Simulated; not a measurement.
```
λ, α²F and ρ(T) of Rb (Im-3m)
1.0
    -2.83618    2.83618    2.83618
     2.83618   -2.83618    2.83618
     2.83618    2.83618   -2.83618
Rb
1
Direct
  0.00000 0.00000 0.00000
# method: DFT PBE, scalar-relativistic, plane waves, PAW
# program: unnamed code
# settings of one run: cutoff 420 eV, 9×9×9 k-mesh, Methfessel-Paxton occupations, smearing width 0.2 eV, 12×12×12 scattering mesh, 3×3×3 q-mesh
# cost: 7 runs, 81 s in all on 4 threads of Intel Xeon Platinum 8559C (Emerald Rapids), shared host (the runs of this entry)
# notes: Rows over the melting point describe no crystal. By the run’s own test, which takes the component that moves most, the resistivity at 300 K moves by 9 % between its two finest scattering meshes, so it is not converged. In the run quoted no mode is imaginary at the wavevectors of the 3×3×3 mesh; wavevectors off that mesh are interpolated. Only scattering by harmonic phonons counts; impurities, grain boundaries and thermal expansion are left out.
# run: PBE, q 3×3×3, k 9×9×9, scattering 12×12×12
# coupling constant λ: 0.191
# log mean phonon energy ħω_log: 3.02 meV
# states at the Fermi level: 0.465 states/eV/spin/cell
# resistivity at 300 K: 16.3 μΩ cm
# Drude plasma energy: 3.72 eV
# resistivity times mean free path: 25.6 × 10⁻¹⁶ Ω m²
# Hall coefficient at 300 K: -54 × 10⁻¹¹ m³/C
# change between its two finest scattering meshes: λ 3 %, resistivity at 300 K 9 %
# time of that run: 56 s
```

[Logs are printed without paths, hosts, clocks, repeated set-up lines and the standing remarks that a program may print on its own settings, such as how far it seeks lower states.]

[Hosts, paths, dates, database ids (printed as entryN), source tags and the programs' standing remarks are cut or masked in the printed files.]
